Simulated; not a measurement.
# AlN (F-43m) under biaxial strain in the (001) plane, part 3 of 3

Wanted: the shifts of the zone-centre modes of AlN (F-43m) with strain.

DFT LDA, scalar-relativistic, plane waves, PAW; PAW set soft_1.

So far, highest optical mode at the zone centre (no LO-TO term) (cm⁻¹): step 4 (modes at rest) 665; step 6 (strain 4 %) 644.

### Step 8. Zone-centre modes of the member: biaxial strain of -4 % in the (001) plane

The zone-centre modes follow for biaxial strain of -4 % in the (001) plane, with the response to a field.

input.yaml

```yaml
crystal:
  lattice:
    - [0.0, 2.0842027838, 2.2581160281]
    - [2.0842027838, 0.0, 2.2581160281]
    - [2.0842027838, 2.0842027838, 0.0]
  atoms:
    - { symbol: "N", position: [0.25, 0.25, 0.25] }
    - { symbol: Al, position: [0.0, 0.0, 0.0] }
kpoints:
  mp_grid: { grid: [12, 12, 12] }
hamiltonian:
  xc: lda
  pseudopotentials: { kind: paw, paw: { folder: soft_1 }, xc_functional: pbe }
scf:
  occupations: { method: fixed }
output:
  eigenvalues: true
phonons:
  method: dfpt
  dielectric: true
  rigid_motions: translations
```

The run is started by

```
$ dft run input.yaml --threads 4 --pin off --max-ram 10240MiB --backend cpu --events-out ev --progress --plain --runs-dir out
```

Numbers of over 12 decimals in the logs are rounded to 6 here.

Log:

```text
[...]
Crystal: 2 atoms, lattice volume = 19.618 Å³
Basis set: ecut = 420 eV, 371 PW (Γ), exchange–correlation on 48×48×48 points (8 copies of the dense FFT grid, shifted against one another)
Bands: 8, of which v1, the nominal top of the filled ones, is band 4 counted from 1 (3 counted from 0)
Symmetry: 8 space group operations
k-points: 868 of 1728 (irreducible under 1 space group operation, time reversal used)
[...]
optical modes at Γ + LO–TO along q̂ = [1.0000, 0.0000, 0.0000]:
      ω (cm⁻¹)  modes    IR ((D/Å)²/amu)
[...]
optical modes at Γ + LO–TO along q̂ = [0.0000, 1.0000, 0.0000]:
      ω (cm⁻¹)  modes    IR ((D/Å)²/amu)
[...]
728.43      1            16.7667
        924.96      1            16.0835
  optical modes at Γ + LO–TO along q̂ = [0.0000, 0.0000, 1.0000]:
      ω (cm⁻¹)  modes    IR ((D/Å)²/amu)
        684.19      2            32.1670
        967.46      1            16.7667
[key lines of the parts left out:]
SCF converged after 8 iterations
Free energy (F): -889.745659 eV
Fermi energy:    7.509404 eV
```

Elapsed: 13 s, on 4 threads of Intel Xeon Platinum 8559C (Emerald Rapids), shared host; peak memory 0.77 GiB.

Numbers from this step:

| Quantity | Value |
| --- | --- |
| sum-rule residual before enforcement | 1.09e-4 eV/Å² |
| miss of the charge sum rule | 8.61e-6 e |
| highest optical mode at the zone centre (no LO-TO term) | 728.4 cm⁻¹ |
| lowest optical zone-centre mode | 684.2 cm⁻¹ |
| mean high-frequency dielectric constant | 4.508 |
| largest Born charge (third of the trace) | -2.553 e |
| mean static dielectric constant | 8.143 |
| top of the zone-centre spectrum with the field | 967.5 cm⁻¹ |

Without the LO-TO term. Patterns of degenerate modes are one choice out of their space. The modes at Γ (shares of kinetic energy by element, %):

| mode | frequency (cm⁻¹) | symmetry | N % | Al % |
| --- | --- | --- | --- | --- |
| 1 | 0.0 | acoustic | 34 | 66 |
| 2 | 0.0 | acoustic | 34 | 66 |
| 3 | 0.0 | acoustic | 34 | 66 |
| 4 | 684.2 | E | 66 | 34 |
| 5 | 684.2 | E | 66 | 34 |
| 6 | 728.4 | B2 | 66 | 34 |

Transverse modes. Lines of the infrared spectrum (strongest = 100):

| position (cm⁻¹) | label | relative intensity |
| --- | --- | --- |
| 684 | E | 100 |
| 728 | B2 | 52 |

Without the LO-TO term the lowest optical mode is real, 684 cm⁻¹, and the highest lies at 728.4 cm⁻¹.

Between step 4 and this run (strain -4 %) the value for the highest optical mode at the zone centre (no LO-TO term) moves from 665 cm⁻¹ to 728 cm⁻¹ (+10 %).

### Step 9. The series together

The members are set side by side, also those not shown above.

Stress is positive in compression; energies are extrapolated to zero smearing, and E0 is that at rest; the axis is the normal of the plane; the edges not held and the atoms are relaxed in each cell. State of the crystal along the series:

| strain (%) | in-plane stress (GPa) | free strain along [001] (%) | E - E0 (meV/atom) | gap on mesh (eV) | ε∞ along the axis | ε∞ across the axis, mean | ε0 along the axis | ε0 across the axis, mean | largest Born charge in size, a third of the trace (e) | top mode with the field, highest of q along x, y and z (cm⁻¹) |
| --- | --- | --- | --- | --- | --- | --- | --- | --- | --- | --- |
| -4 | 13.65 | 4.011 | 32.79 | 2.987 | 4.497 | 4.513 | 7.932 | 8.249 | 2.553 | 967.5 |
| -3 | 9.771 | 3.078 | 17.87 | 3.054 | 4.497 | 4.517 | 8.011 | 8.259 | 2.549 | 950.7 |
| -2 | 6.214 | 2.101 | 7.695 | 3.12 | 4.504 | 4.523 | 8.107 | 8.28 | 2.546 | 934.2 |
| -1 | 2.965 | 1.076 | 1.866 | 3.188 | 4.518 | 4.53 | 8.222 | 8.312 | 2.544 | 918.1 |
| 0 | 8.80e-4 | 0 | 0 | 3.25 | 4.539 | 4.539 | 8.357 | 8.357 | 2.544 | 902.3 |
| 1 | -2.693 | -1.133 | 1.741 | 3.125 | 4.567 | 4.55 | 8.514 | 8.414 | 2.546 | 897.3 |
| 2 | -5.133 | -2.33 | 6.748 | 3.01 | 4.603 | 4.563 | 8.698 | 8.486 | 2.551 | 892.7 |
| 3 | -7.34 | -3.594 | 14.7 | 2.908 | 4.646 | 4.579 | 8.913 | 8.574 | 2.557 | 888.5 |
| 4 | -9.33 | -4.929 | 25.26 | 2.819 | 4.695 | 4.597 | 9.163 | 8.681 | 2.567 | 884.7 |

Without the LO-TO term; optical modes are counted from below at rest and tracked from member to member by their patterns, and modes that stay within 0.3 cm⁻¹ of each other stand once; labels, where given, are those at rest; the edges not held and the atoms are relaxed in each cell. Optical modes along the series:

| strain (%) | optical mode 1 T2, singlet (cm⁻¹) | optical mode 2 T2, doublet (cm⁻¹) |
| --- | --- | --- |
| -4 | 728.4 | 684.2 |
| -3 | 712.2 | 679.6 |
| -2 | 696.3 | 674.9 |
| -1 | 680.5 | 670 |
| 0 | 665 | 665 |
| 1 | 649.5 | 659.8 |
| 2 | 634.2 | 654.6 |
| 3 | 618.8 | 649.3 |
| 4 | 603.3 | 643.8 |

Value and slope at zero strain of a cubic (a lower polynomial where under five rows exist) through the rows within 2 % of rest. Slopes at rest:

| mode | frequency (cm⁻¹) | shift per percent of strain (cm⁻¹) | shift per GPa of compressive stress (cm⁻¹) |
| --- | --- | --- | --- |
| optical mode 1 T2, singlet | 665 | -15.51 | 5.49 |
| optical mode 2 T2, doublet | 665 | -5.09 | 1.8 |

### Step 10. Outcome

| Quantity | Value |
| --- | --- |
| members | 9 |
| highest optical mode at the zone centre (no LO-TO term), at rest | 665.0 cm⁻¹ |
| biaxial modulus in the (001) plane | 283 GPa |
| optical mode 1 T2, singlet, shift per percent | -15.51 cm⁻¹ |
| optical mode 2 T2, doublet, shift per percent | -5.09 cm⁻¹ |

In words: The stress changes by 2.83 GPa for each percent, a biaxial modulus of 283 GPa in the (001) plane. For each percent the free edge responds with -1.10 %. The strain lowers the symmetry: the level at 665.0 cm⁻¹ splits, into 728.4 and 684.2 cm⁻¹ at -4 %. The fastest shift in the table of slopes is -15.5 cm⁻¹ for each percent (optical mode 1 T2, singlet), or 5.5 cm⁻¹ for each GPa of compressive stress. For small strain, the measured shift of a line that Raman or infrared light can see, divided by its slope, estimates the stress, if the state of stress is of this kind. For infrared-active modes these slopes hold for the transverse lines; longitudinal ones carry the field and shift otherwise. These are harmonic frequencies at zero temperature: anharmonic shifts, linewidths and thermal expansion are left out. The PAW files were made for PBE; the program adapts parts of them to the functional of the run, but their partial waves stay those of PBE, an approximation that was not tested in this session. Only the zone centre was solved, so an instability at another wavevector cannot show here.

[Logs are printed without paths, hosts, clocks, repeated set-up lines and the standing remarks that a program may print on its own settings, such as how far it seeks lower states.]

[Hosts, paths, dates, database ids (printed as entryN), source tags and the programs' standing remarks are cut or masked in the printed files.]
